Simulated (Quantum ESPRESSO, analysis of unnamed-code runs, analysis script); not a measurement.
Entries from a set of simulations; values are calculated unless marked as measured.

### Where V_N puts its levels in AlN (P6_3mc) (Quantum ESPRESSO)

The cell holds 71 atoms: 36 Al and 35 N. Cell: a = 9.443 Å, b = 9.443 Å, c = 10.083 Å, α = 90.0°, β = 90.0°, γ = 120.0°. It derives from AlN (space group P6_3mc). Nearest the centre at fractional (0.556, 0.444, 0.440): Al34 at 1.97 Å, Al57 at 1.98 Å, Al26 at 1.98 Å, Al33 at 2.01 Å, N59 at 3.09 Å, N28 at 3.10 Å, N63 at 3.10 Å, N39 at 3.10 Å. The cell carries charge +1.

| Quantity | Value |
| --- | --- |
| method | Quantum ESPRESSO plane-wave DFT, PBEsol, GBRV 1.5 PBEsol potentials; relaxation of all atoms of a defect supercell at fixed charge in a uniform background (and 1 further level or step) |
| program | Quantum ESPRESSO 7.5 and analysis script |
| settings of one run | k points one point (1/4, 1/4, 1/4), cutoff 544.228 eV, 145 bands, potential files N: n_pbesol_v1.2.uspp.F.UPF, Al: al_pbesol_v1.uspp.F.UPF, valence N: 5.0, Al: 3.0 e, potential kinds N: us, Al: us, strain 0.0105 linear, eps taken at zero strain, pp set GBRV 1.5 PBEsol, ecut scale 0.9, cell from relaxed with Quantum ESPRESSO at this level in an earlier run |
| cost | 3 runs, 7.5 min in all on 4 MPI ranks of Arm Neoverse V1, shared host (the runs of this entry) |
| notes | The cell carries charge +1 in a uniform background. Limits: one k-point off the zone centre stands for the whole zone; PBEsol makes the gap too small and tends to spread out bound carriers. |
| gap of the host | 3.81 eV |
| level (plus 2/plus 1) | 0.32 eV above the valence top |
| formation energy at charge plus 3, Fermi level at the valence top, the exchanged atoms from their elements | 2.41 eV |
| formation energy at charge plus 2, Fermi level at the valence top, the exchanged atoms from their elements | 2.65 eV |
| formation energy at charge plus 1, Fermi level at the valence top, the exchanged atoms from their elements | 2.97 eV |

With Quantum ESPRESSO, V_N has (+2/+1) at 0.32 eV above the valence top and, in doubt (see the remarks), (+3/+2) at 0.24 eV, in a gap of 3.81 eV (charges +1 to +3 were run). The largest correction, 1.419 eV at charge +3, is 2.324 eV from the point charge and -0.905 eV from the shift.

[Hosts, paths, dates, database ids (printed as entryN), source tags and the programs' standing remarks are cut or masked in the printed files.]
